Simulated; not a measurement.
## The hydrogen interstitial H_i (bond centre, by Br) in KBr (Fm-3m) at charge 0

How does the lattice of KBr (Fm-3m) respond to H_i (bond centre, by Br) at charge 0, and which states lie at the filling edge? The model is a cell of 54 host atoms with 1 H put in.

Calculated with an electronic-structure code; plane-wave PAW DFT, PBEsol; relaxation and single points of a defect supercell.

## 1. The structure

The cell holds 55 atoms: 27 K, 27 Br and 1 H. Cell: a = 13.895 Å, b = 13.895 Å, c = 13.895 Å, α = 60.0°, β = 60.0°, γ = 60.0°. It derives from KBr (space group Fm-3m). Nearest the centre at fractional (0.419, 0.581, 0.581): H55 at 0.00 Å, Br28 at 1.59 Å, K35 at 1.68 Å, K51 at 3.64 Å, K47 at 3.64 Å, K29 at 3.64 Å, K33 at 3.64 Å, Br16 at 3.68 Å.

Screening for the image-charge correction: ε∞ = 2.62, ε0 = 5.31, from a response run on this crystal (DFPT, PBEsol) at that run's own cell.

The cell's shortest repeat is 13.9 Å.

The total moment is held at 1 μB.

## 2. Relaxation, PBEsol

Each atom starts 0.05 Å or so off its site in a random direction: a symmetric start keeps its symmetry, and would miss off-centre moves and Jahn–Teller distortions. Forces are taken at one point at (¼, ¼, ¼). The electron count is odd, so at least one spin is unpaired; this run locks the moment at 1 μB.

File q0_M1.relax/input.yaml:

```yaml
crystal:
  lattice:
    - [0.0, 9.82489774, 9.82489774]
    - [9.82489774, 0.0, 9.82489774]
    - [9.82489774, 9.82489774, 0.0]
  atoms:
    - { symbol: K, position: [0.0, 0.0, 0.0] }
    - { symbol: Br, position: [0.16666667, 0.16666667, 0.16666667] }
    - { symbol: K, position: [0.0, 0.0, 0.33333333] }
    - { symbol: Br, position: [0.16666667, 0.16666667, 0.5] }
    - { symbol: K, position: [0.0, 0.0, 0.66666667] }
    - { symbol: Br, position: [0.16666667, 0.16666667, 0.83333333] }
    - { symbol: K, position: [0.0, 0.33333333, 0.0] }
    - { symbol: Br, position: [0.16666667, 0.5, 0.16666667] }
    - { symbol: K, position: [0.0, 0.33333333, 0.33333333] }
    - { symbol: Br, position: [0.16666667, 0.5, 0.5] }
    - { symbol: K, position: [0.0, 0.33333333, 0.66666667] }
    - { symbol: Br, position: [0.16666667, 0.5, 0.83333333] }
    - { symbol: K, position: [0.0, 0.66666667, 0.0] }
    - { symbol: Br, position: [0.16666667, 0.83333333, 0.16666667] }
    - { symbol: K, position: [0.0, 0.66666667, 0.33333333] }
    - { symbol: Br, position: [0.16666667, 0.83333333, 0.5] }
    - { symbol: K, position: [0.0, 0.66666667, 0.66666667] }
    - { symbol: Br, position: [0.16666667, 0.83333333, 0.83333333] }
    - { symbol: K, position: [0.33333333, 0.0, 0.0] }
    - { symbol: Br, position: [0.5, 0.16666667, 0.16666667] }
    - { symbol: K, position: [0.33333333, 0.0, 0.33333333] }
    - { symbol: Br, position: [0.5, 0.16666667, 0.5] }
    - { symbol: K, position: [0.33333333, 0.0, 0.66666667] }
    - { symbol: Br, position: [0.5, 0.16666667, 0.83333333] }
    - { symbol: K, position: [0.33333333, 0.33333333, 0.0] }
    - { symbol: Br, position: [0.5, 0.5, 0.16666667] }
    - { symbol: K, position: [0.33333333, 0.33333333, 0.33333333] }
    - { symbol: Br, position: [0.5, 0.5, 0.5] }
    - { symbol: K, position: [0.33333333, 0.33333333, 0.66666667] }
    - { symbol: Br, position: [0.5, 0.5, 0.83333333] }
    - { symbol: K, position: [0.33333333, 0.66666667, 0.0] }
    - { symbol: Br, position: [0.5, 0.83333333, 0.16666667] }
    - { symbol: K, position: [0.33333333, 0.66666667, 0.33333333] }
    - { symbol: Br, position: [0.5, 0.83333333, 0.5] }
    - { symbol: K, position: [0.33333333, 0.66666667, 0.66666667] }
    - { symbol: Br, position: [0.5, 0.83333333, 0.83333333] }
    - { symbol: K, position: [0.66666667, 0.0, 0.0] }
    - { symbol: Br, position: [0.83333333, 0.16666667, 0.16666667] }
    - { symbol: K, position: [0.66666667, 0.0, 0.33333333] }
    - { symbol: Br, position: [0.83333333, 0.16666667, 0.5] }
    - { symbol: K, position: [0.66666667, 0.0, 0.66666667] }
    - { symbol: Br, position: [0.83333333, 0.16666667, 0.83333333] }
    - { symbol: K, position: [0.66666667, 0.33333333, 0.0] }
    - { symbol: Br, position: [0.83333333, 0.5, 0.16666667] }
    - { symbol: K, position: [0.66666667, 0.33333333, 0.33333333] }
    - { symbol: Br, position: [0.83333333, 0.5, 0.5] }
    - { symbol: K, position: [0.66666667, 0.33333333, 0.66666667] }
    - { symbol: Br, position: [0.83333333, 0.5, 0.83333333] }
    - { symbol: K, position: [0.66666667, 0.66666667, 0.0] }
    - { symbol: Br, position: [0.83333333, 0.83333333, 0.16666667] }
    - { symbol: K, position: [0.66666667, 0.66666667, 0.33333333] }
    - { symbol: Br, position: [0.83333333, 0.83333333, 0.5] }
    - { symbol: K, position: [0.66666667, 0.66666667, 0.66666667] }
    - { symbol: Br, position: [0.83333333, 0.83333333, 0.83333333] }
    - { symbol: H, position: [0.419058, 0.580942, 0.580942] }
  host:
    repeats: [3, 3, 3]
    atoms:
      - { symbol: K, position: [0.0, 0.0, 0.0] }
      - { symbol: Br, position: [0.5, 0.5, 0.5] }
basis:
  ecutwfc: 420
  xc_grid: 2
hamiltonian:
  xc: pbesol
  pseudopotentials: { kind: paw, paw: { folder: soft_1 }, xc_functional: pbe }
kpoints:
  mp_grid: { grid: [1, 1, 1], shift: [0.25, 0.25, 0.25] }
magnetization:
  spin_polarized: true
  initial_magnetization: 1
  spin_locking: { lock_magnetization: hard }
scf:
  occupations: { method: fixed }
  max_iter: 100
output:
  forces: true
  charged_corrections:
    epsilon: 2.62
    static_epsilon: 5.31
    defect_position: [0.419058, 0.580942, 0.580942]
relax:
  f_tol: 0.02
  max_steps: 80
  random_displacement: { amplitude: 0.05, seed: 311 }
checkpoint:
  write: "../q0_M1.relax.run"
  compress: false
  write_wavefunctions: true
  write_every: 100000
```

The run is started by

```console
> dft run input.yaml --threads 8 --pin off --max-ram 15073MiB --backend cpu --events-out ev --progress --plain --runs-dir out
```

Numbers of over 12 decimals in the logs are rounded to 6 here.

Log:

```text
[... repeated set-up lines and file paths are left out, and long positions are rounded to six places ...]
Engine: dft, aarch64-unknown-linux-gnu
Pseudopotentials: kind: paw
Pseudopotential: K, paw, valence charge 9, recommended cutoff 420 eV (normal), soft_1/K.paw
Pseudopotential: Br, paw, valence charge 7, recommended cutoff 420 eV (normal), soft_1/Br.paw
Pseudopotential: H, paw, valence charge 1, recommended cutoff 420 eV (normal), soft_1/H.paw
Functional definition: PBEsol
  exchange = pbesol_x
  correlation = pbesol_c
Crystal: 55 atoms, lattice volume = 1896.768 Å³
Basis set: ecut = 420 eV, 37117 PW (Γ), exchange–correlation on 192×192×192 points (8 copies of the dense FFT grid, shifted against one another)
Bands: 272, of which v1, the nominal top of the filled ones, is band 217 counted from 1 (216 counted from 0)
Symmetry: 1 space group operations
k-points: 1
Non-local potential: K, projectors of the file, l = 0: 3, l = 1: 2, l = 2: 2
Non-local potential: Br, projectors of the file, l = 0: 2, l = 1: 2, l = 2: 2
Non-local potential: H, projectors of the file, l = 0: 2, l = 1: 1
PAW form: soft (Blöchl's): semilocal exchange-correlation on the pseudo side does not see the compensation charge
PAW frozen core: K, regenerated for the run's functional, and the local potential with it (the file was generated under x = pbe(κ = 0.804, μ = 0.219515), c = pbe(β = 0.066725))
PAW frozen core: Br, regenerated for the run's functional, and the local potential with it (the file was generated under x = pbe(κ = 0.804, μ = 0.219515), c = pbe(β = 0.066725))
PAW one-centre angular grid: K, 110 points (default); XC on 64 Gauss nodes
PAW one-centre angular grid: Br, 110 points (default); XC on 64 Gauss nodes
PAW one-centre angular grid: H, 110 points (default); XC on 64 Gauss nodes
Initial density: superposition of atomic densities (chi_scale 0.1, normalization cell, long waves kept (reshape's long-wave potential 0.02 eV rms))
Starting moments: Σ|m| = 1 μB on 55 of 55 sites
Initial wavefunctions: pseudopotential atomic-orbital guess
Functional: x = pbesol(κ = 0.804, μ = 0.123457), c = pbesol(β = 0.046)
SCF iter   1: F=—  HF=-114941.559716 eV  |F-HF|=—  |Δ(HF+E_count)|=         —  Δρ=1.85e-2 (↑1.80e-2 ↓1.85e-2)  dr2=4.41e1  dr2_m=1.12e-2  M=1.000 μB ∫|m|=1.001 μB  β_m=0.30  ethr=3.10e-3  ⟨swp⟩=5.0  Hψ=1570  notcnv=0  defer=106
preconditioner: auto → Resta (q_TF=auto, 2.133 Å⁻¹)  ε∞=3.5  [insulator: Δε(μ)=0.436 eV  Ē_g=6.862 eV  n_scr=330 (ndim 8)  ℏωp=10.9 eV  f_vac=0.000  ε∞_Penn≈3.5]
spin=Collinear: Resta preconditioning applied to the charge; magnetization (m = ρ↑ − ρ↓) channel mixes plain (no charge-response kernel on spin).
SCF iter   2: F=—  HF=-114930.194562 eV  |F-HF|=—  |Δ(HF+E_count)|=    1.14e1  Δρ=1.11e-2 (↑1.10e-2 ↓1.11e-2)  dr2=1.73e1  dr2_m=5.06e-2  M=1.000 μB ∫|m|=1.004 μB  β_m=0.53  ethr=3.10e-3  ⟨swp⟩=4.0  Hψ=970  notcnv=0  defer=106
SCF iter   3: F=—  HF=-114922.937887 eV  |F-HF|=—  |Δ(HF+E_count)|=    7.26e0  Δρ=2.99e-3 (↑2.99e-3 ↓2.87e-3)  dr2=1.06e0  dr2_m=3.64e-3  M=1.000 μB ∫|m|=1.031 μB  β_m=0.64  ethr=3.10e-3  ⟨swp⟩=3.5  Hψ=892  notcnv=0  defer=107
SCF iter   4: F=—  HF=-114922.815499 eV  |F-HF|=—  |Δ(HF+E_count)|=   1.22e-1  Δρ=2.02e-3 (↑2.02e-3 ↓1.43e-3)  dr2=2.89e-1  dr2_m=1.12e-2  M=1.000 μB ∫|m|=1.042 μB  β_m=0.78  ethr=2.44e-4  ⟨swp⟩=4.0  Hψ=753  notcnv=0  defer=108
SCF iter   5: F=—  HF=-114922.870124 eV  |F-HF|=—  |Δ(HF+E_count)|=   5.46e-2  Δρ=6.23e-4 (↑6.23e-4 ↓3.35e-4)  dr2=3.70e-2  dr2_m=1.38e-3  M=1.000 μB ∫|m|=1.049 μB  β_m=0.86  ethr=6.66e-5  ⟨swp⟩=4.0  Hψ=832  notcnv=0  defer=107
SCF iter   6: F=—  HF=-114922.877554 eV  |F-HF|=—  |Δ(HF+E_count)|=   7.43e-3  Δρ=2.69e-4 (↑2.69e-4 ↓1.17e-4)  dr2=7.64e-3  dr2_m=2.23e-4  M=1.000 μB ∫|m|=1.046 μB  β_m=0.93  ethr=8.55e-6  ⟨swp⟩=4.0  Hψ=900  notcnv=0  defer=107
SCF iter   7: F=—  HF=-114922.879095 eV  |F-HF|=—  |Δ(HF+E_count)|=   1.54e-3  Δρ=4.07e-5 (↑4.07e-5 ↓3.36e-5)  dr2=2.47e-4  dr2_m=1.61e-6  M=1.000 μB ∫|m|=1.046 μB  β_m=0.96  ethr=1.76e-6  ⟨swp⟩=4.0  Hψ=901  notcnv=0  defer=107
SCF iter   8: F=—  HF=-114922.879246 eV  |F-HF|=—  |Δ(HF+E_count)|=   1.51e-4  Δρ=1.29e-5 (↑1.29e-5 ↓1.10e-5)  dr2=1.37e-5  dr2_m=3.78e-7  M=1.000 μB ∫|m|=1.046 μB  β_m=0.97  ethr=5.71e-8  ⟨swp⟩=3.0  Hψ=823  notcnv=0  defer=107
SCF iter   9: F=-114922.879257 eV  HF=-114922.879256 eV  |F-HF|=3.22e-7  |Δ(HF+E_count)|=   1.01e-5  Δρ=3.07e-6 (↑3.07e-6 ↓2.84e-6)  dr2=1.01e-6  dr2_m=1.21e-8  M=1.000 μB ∫|m|=1.046 μB  ethr=2.31e-9  ⟨swp⟩=4.5  Hψ=1687  notcnv=0
SCF 1 converged in 9 iterations: F = -114922.879257 eV  dr2 = 1.01e-6
  greatest PAW one-centre occupation: 0.988 electrons in one spin orbital (limit 2), on the K atom at site 34 (counted from 0), in its partial waves of l = 0
relax step   1: F+E_penalty+E_count = -114922.87925671 eV  Δ(F+E_penalty+E_count) = +0.000e0 eV  max|allowed force component| = 4.535e0 eV/Å  Δτ_max = 0.0000 Å  (9 SCF iters, dr2 threshold 1.00e-5 eV, accepted)
[... the SCF cycles and remarks between the steps are left out from here to the last step ...]
relax step   2: F+E_penalty+E_count = -114923.92785338 eV  Δ(F+E_penalty+E_count) = -1.049e0 eV  max|allowed force component| = 2.345e0 eV/Å  Δτ_max = 0.1949 Å  (5 SCF iters, dr2 threshold 1.00e-4 eV, accepted)
relax step   3: F+E_penalty+E_count = -114924.57287510 eV  Δ(F+E_penalty+E_count) = -6.450e-1 eV  max|allowed force component| = 1.028e0 eV/Å  Δτ_max = 0.1996 Å  (5 SCF iters, dr2 threshold 1.00e-4 eV, accepted)
relax step   4: F+E_penalty+E_count = -114924.82385258 eV  Δ(F+E_penalty+E_count) = -2.510e-1 eV  max|allowed force component| = 2.134e-1 eV/Å  Δτ_max = 0.1983 Å  (5 SCF iters, dr2 threshold 1.00e-4 eV, accepted)
relax step   5: F+E_penalty+E_count = -114924.90420105 eV  Δ(F+E_penalty+E_count) = -8.035e-2 eV  max|allowed force component| = 1.519e-1 eV/Å  Δτ_max = 0.2000 Å  (7 SCF iters, dr2 threshold 2.85e-6 eV, accepted)
relax step   6: F+E_penalty+E_count = -114924.95503993 eV  Δ(F+E_penalty+E_count) = -5.084e-2 eV  max|allowed force component| = 1.712e-1 eV/Å  Δτ_max = 0.1956 Å  (7 SCF iters, dr2 threshold 1.44e-6 eV, accepted)
relax step   7: F+E_penalty+E_count = -114925.00255382 eV  Δ(F+E_penalty+E_count) = -4.751e-2 eV  max|allowed force component| = 1.512e-1 eV/Å  Δτ_max = 0.2000 Å  (6 SCF iters, dr2 threshold 1.49e-5 eV, accepted)
relax step   8: F+E_penalty+E_count = -114925.05417641 eV  Δ(F+E_penalty+E_count) = -5.162e-2 eV  max|allowed force component| = 1.573e-1 eV/Å  Δτ_max = 0.1951 Å  (6 SCF iters, dr2 threshold 1.78e-5 eV, accepted)
relax step   9: F+E_penalty+E_count = -114925.10887571 eV  Δ(F+E_penalty+E_count) = -5.470e-2 eV  max|allowed force component| = 1.590e-1 eV/Å  Δτ_max = 0.1952 Å  (6 SCF iters, dr2 threshold 1.93e-5 eV, accepted)
relax step  10: F+E_penalty+E_count = -114925.16529742 eV  Δ(F+E_penalty+E_count) = -5.642e-2 eV  max|allowed force component| = 1.291e-1 eV/Å  Δτ_max = 0.1952 Å  (6 SCF iters, dr2 threshold 2.53e-5 eV, accepted)
relax step  11: F+E_penalty+E_count = -114925.21718508 eV  Δ(F+E_penalty+E_count) = -5.189e-2 eV  max|allowed force component| = 9.703e-2 eV/Å  Δτ_max = 0.1952 Å  (6 SCF iters, dr2 threshold 1.10e-5 eV, accepted)
relax step  12: F+E_penalty+E_count = -114925.25632505 eV  Δ(F+E_penalty+E_count) = -3.914e-2 eV  max|allowed force component| = 6.904e-2 eV/Å  Δτ_max = 0.1956 Å  (6 SCF iters, dr2 threshold 5.32e-6 eV, accepted)
relax step  13: F+E_penalty+E_count = -114925.27178053 eV  Δ(F+E_penalty+E_count) = -1.546e-2 eV  max|allowed force component| = 6.201e-2 eV/Å  Δτ_max = 0.2000 Å  (6 SCF iters, dr2 threshold 2.41e-6 eV, accepted)
relax step  14: F+E_penalty+E_count = -114925.27766368 eV  Δ(F+E_penalty+E_count) = -5.883e-3 eV  max|allowed force component| = 8.099e-2 eV/Å  Δτ_max = 0.1937 Å  (6 SCF iters, dr2 threshold 1.95e-6 eV, accepted)
relax step  15: F+E_penalty+E_count = -114925.28815126 eV  Δ(F+E_penalty+E_count) = -1.049e-2 eV  max|allowed force component| = 1.334e-2 eV/Å  Δτ_max = 0.2000 Å  (6 SCF iters, dr2 threshold 5.29e-6 eV, accepted)
relax step  16: F+E_penalty+E_count = -114925.28815144 eV  Δ(F+E_penalty+E_count) = -1.767e-7 eV  max|allowed force component| = 1.336e-2 eV/Å  Δτ_max = 0.0000 Å  (4 SCF iters, accepted)
relax step  17: F+E_penalty+E_count = -114925.29012985 eV  Δ(F+E_penalty+E_count) = -1.978e-3 eV  max|allowed force component| = 1.741e-2 eV/Å  Δτ_max = 0.1952 Å  (8 SCF iters, accepted)
relax step  18: F+E_penalty+E_count = -114925.29091562 eV  Δ(F+E_penalty+E_count) = -7.858e-4 eV  max|allowed force component| = 4.401e-3 eV/Å  Δτ_max = 0.0281 Å  (7 SCF iters, accepted)
SCF iter   1: F=—  HF=-114925.285660 eV  |F-HF|=—  |Δ(HF+E_count)|=         —  Δρ=3.01e-4 (↑3.01e-4 ↓2.55e-4)  dr2=1.07e-3  dr2_m=1.20e-3  M=1.000 μB ∫|m|=1.055 μB  β_m=0.30  ethr=4.10e-6  ⟨swp⟩=5.0  Hψ=944  notcnv=0  defer=107
SCF iter   2: F=—  HF=-114925.288250 eV  |F-HF|=—  |Δ(HF+E_count)|=   2.59e-3  Δρ=2.20e-4 (↑2.20e-4 ↓1.79e-4)  dr2=3.94e-4  dr2_m=6.43e-4  M=1.000 μB ∫|m|=1.054 μB  β_m=0.62  ethr=2.46e-7  ⟨swp⟩=2.0  Hψ=745  notcnv=0  defer=107
SCF iter   3: F=—  HF=-114925.291420 eV  |F-HF|=—  |Δ(HF+E_count)|=   3.17e-3  Δρ=3.56e-5 (↑3.56e-5 ↓2.56e-5)  dr2=1.45e-5  dr2_m=1.27e-5  M=1.000 μB ∫|m|=1.054 μB  β_m=0.73  ethr=9.09e-8  ⟨swp⟩=3.0  Hψ=1000  notcnv=0  defer=97
SCF iter   4: F=—  HF=-114925.291003 eV  |F-HF|=—  |Δ(HF+E_count)|=   4.17e-4  Δρ=8.46e-6 (↑8.46e-6 ↓7.11e-6)  dr2=2.60e-6  dr2_m=5.34e-7  M=1.000 μB ∫|m|=1.054 μB  β_m=0.69  ethr=3.35e-9  ⟨swp⟩=3.0  Hψ=921  notcnv=0  defer=94
SCF iter   5: F=—  HF=-114925.291005 eV  |F-HF|=—  |Δ(HF+E_count)|=   1.23e-6  Δρ=2.10e-6 (↑2.10e-6 ↓1.99e-6)  dr2=1.89e-7  dr2_m=3.74e-8  M=1.000 μB ∫|m|=1.054 μB  β_m=0.84  ethr=6.00e-10  ⟨swp⟩=3.0  Hψ=835  notcnv=0  defer=94
SCF iter   6: F=-114925.291005 eV  HF=-114925.291005 eV  |F-HF|=6.42e-9  |Δ(HF+E_count)|=   1.43e-7  Δρ=4.67e-7 (↑4.67e-7 ↓4.39e-7)  dr2=1.62e-8  dr2_m=8.57e-10  M=1.000 μB ∫|m|=1.054 μB  ethr=2.31e-11  ⟨swp⟩=4.0  Hψ=1455  notcnv=0
SCF 19 converged in 6 iterations: F = -114925.291005 eV  dr2 = 1.62e-8
relax step  19: F+E_penalty+E_count = -114925.29100471 eV  Δ(F+E_penalty+E_count) = -8.909e-5 eV  max|allowed force component| = 2.629e-3 eV/Å  Δτ_max = 0.0302 Å  (6 SCF iters, accepted)
NSCF: frozen V_eff on 1 k-points
the band table was solved once a step of the walk had ended and its energy, with any forces and stress, was formed, with the checks that follow a solve (2675 applications of the Hamiltonian). They found nothing against the state; [...]
SCF converged after 6 iterations
Stability checked in part: among states of this total moment the steps that led to this state did not find it unstable. No probe was made; neither looks for a lower state of another moment (fixed_total_moment; see scf.lower_state_search)
Magnetization: 1.0000 μB (217.0000 up, 216.0000 down)
Absolute magnetization: 1.0514 μB (∫|ρ↑−ρ↓|, with the PAW one-centre terms)
Spin contamination: 0.0027 ħ² per cell (⟨S²⟩ above its minimum at these occupations)
Per-site moments (μB) at R_I (Å): [(9.468592346532902e-7, 1.350484), (4.3827182667930436e-5, 1.348807), (1.7399476502881658e-6, 1.350269), [... 52 left out ...]
Free energy (F): -114925.291005 eV
Harris-Foulkes:  -114925.291005 eV  (|F-HF|=6.42e-9)
Internal energy: -114925.291005 eV  (E = F + TS)
E sigma→0 (E₀):  -114925.291005 eV
Fermi energy:    2.074177 (↑ 2.074177, ↓ 1.127126) eV
--- Per-component energies (eV) ---
  E_band       = -3540.976277
  E_kinetic    = 10463.433880
  E_local      = -21848.541241  (includes V_loc(G=0)·N_el)
  E_nonlocal   = 1766.475107
  E_hartree    = 7220.024980
  E_xc         = -8900.541648
  E_vxc        = -7411.295758  (∫ρ·V_xc dr)
  E_paw        = -81836.055739  (= ΣΔE_a)
  E_vpaw       = -951.097447  (= ΣTr[D̂ρ^β])
  E_aug_tail   = -0.000876  (compensation charges beyond the density's cutoff)
  E_ewald      = -21795.489686
  E_core_change = 5.404217  (= ΣΔE_core)
  E_smearing   = -0.000000  (= −TS)
  E_closure    = 0.000000  (closes the sum)
  Σ components = -114925.291005   (vs F -114925.291005, Δ=0.00e0)
--- Forces (eV/Å), atoms counted from 1 ---
  atom   1  K      0.00012325     0.00017085     0.00003861
  atom   2  Br     0.00024191     0.00024397     0.00024175
  [... 13 atoms left out ...]
  atom  16  Br    -0.00023932     0.00031917     0.00010298
  [... 11 atoms left out ...]
  atom  28  Br     0.00262914     0.00166210     0.00182783
  atom  29  K     -0.00017572    -0.00016339    -0.00182564
  atom  30  Br    -0.00029491    -0.00043216     0.00022408
  [... 2 atoms left out ...]
  atom  33  K     -0.00005978    -0.00172057    -0.00013819
  atom  34  Br    -0.00050314     0.00029201    -0.00042378
  atom  35  K      0.00036874    -0.00091129    -0.00057537
  [... 11 atoms left out ...]
  atom  47  K     -0.00094440     0.00102053    -0.00068109
  [... 3 atoms left out ...]
  atom  51  K     -0.00038240    -0.00059996     0.00081072
  [... 3 atoms left out ...]
  atom  55  H     -0.00062795    -0.00072313    -0.00092381
  max |Σ_I F_I| component: 3.31e-5 eV/Å
--- Band table (eV) ---
  k-point 0 ↑: bands = ["-26.4082", "-26.4055", "-26.4044", "-26.4043", [... 264 left out ...] "9.1431", "9.1708", "9.1709", "9.1859"]
  k-point 0 ↓: bands = ["-26.4080", "-26.4054", "-26.4042", "-26.4041", [... 264 left out ...] "9.1538", "9.1834", "9.1835", "9.1894"]
--- Relaxed structure (19 steps of the walk, 19 accepted, 0 SCFs on fresh bases) ---
  F+E_penalty+E_count = -114925.29100471 eV   max|allowed force component| = 2.629e-3 eV/Å
  atoms:
    - { symbol: K, position: [-0.003034, -3.549035148778853e-5, -0.000632] }
    - { symbol: Br, position: [0.163564, 0.166571, 0.165982] }
    [... 13 atoms left out ...]
    - { symbol: Br, position: [0.163857, 0.833349, 0.499457] }
    [... 11 atoms left out ...]
    - { symbol: Br, position: [0.496244, 0.499172, 0.498589] }
    - { symbol: K, position: [0.329998, 0.333002, 0.666523] }
    - { symbol: Br, position: [0.496329, 0.499312, 0.835116] }
    [... 2 atoms left out ...]
    - { symbol: K, position: [0.329990, 0.667109, 0.332411] }
    - { symbol: Br, position: [0.496329, 0.835685, 0.498732] }
    - { symbol: K, position: [0.331280, 0.666406, 0.665851] }
    [... 11 atoms left out ...]
    - { symbol: K, position: [0.663399, 0.334258, 0.665848] }
    [... 3 atoms left out ...]
    - { symbol: K, position: [0.663426, 0.666422, 0.333628] }
    [... 3 atoms left out ...]
    - { symbol: H, position: [0.580877, 0.583812, 0.583078] }
```

Run time: 5.8 min. Hardware: 8 threads of Arm Neoverse V2, shared host; peak memory 5.2 GiB.

The steps of the relaxation:

```csv
step,energy less that of the first step (eV),largest force component (eV/Å)
1,0.0000,4.5346
2,-1.0486,2.3454
3,-1.6936,1.0284
4,-1.9446,0.2134
5,-2.0249,0.1519
6,-2.0758,0.1712
7,-2.1233,0.1512
8,-2.1749,0.1573
9,-2.2296,0.1590
10,-2.2860,0.1291
11,-2.3379,0.0970
12,-2.3771,0.0690
13,-2.3925,0.0620
14,-2.3984,0.0810
15,-2.4089,0.0133
16,-2.4089,0.0134
17,-2.4109,0.0174
18,-2.4117,0.0044
19,-2.4117,0.0026
```

The atoms that moved most (Å, from the sites as typed, ahead of the random displacement, the mean shift of all atoms taken out):

```csv
atom,dx,dy,dz,length
H55,0.053,1.615,1.616,2.285
Br28,-0.019,-0.047,-0.047,0.069
Br30,0.014,-0.015,-0.045,0.049
Br34,0.014,-0.044,-0.015,0.049
K21,-0.001,-0.038,-0.030,0.049
K25,-0.001,-0.030,-0.038,0.048
K33,-0.001,-0.038,-0.030,0.048
K29,-0.001,-0.030,-0.038,0.048
```

The largest force component ends at 0.0026 eV/Å, within the tolerance of 0.02 eV/Å. The energy fell by 2.41 eV, counted from the randomly displaced start.

Neighbours of H55 at the end:

```
atom  distance (Å)
 K53         2.818
 K51         2.830
 K47         2.831
 K35         2.832
Br46         2.856
Br34         2.857
Br30         2.859
Br28         2.879
```

(Part 1 of 3 ends here.)

[Logs are printed without paths, hosts, clocks, repeated set-up lines and the standing remarks that a program may print on its own settings, such as how far it seeks lower states.]

[Hosts, paths, dates, database ids (printed as entryN), source tags and the programs' standing remarks are cut or masked in the printed files.]

[A defect's name tells the site on which it was built; relaxed atoms can leave that site.]

[For some hosts the program warned that the k-mesh of the response run may be too coarse for force constants and the static dielectric constant; such warnings are not shown here.]
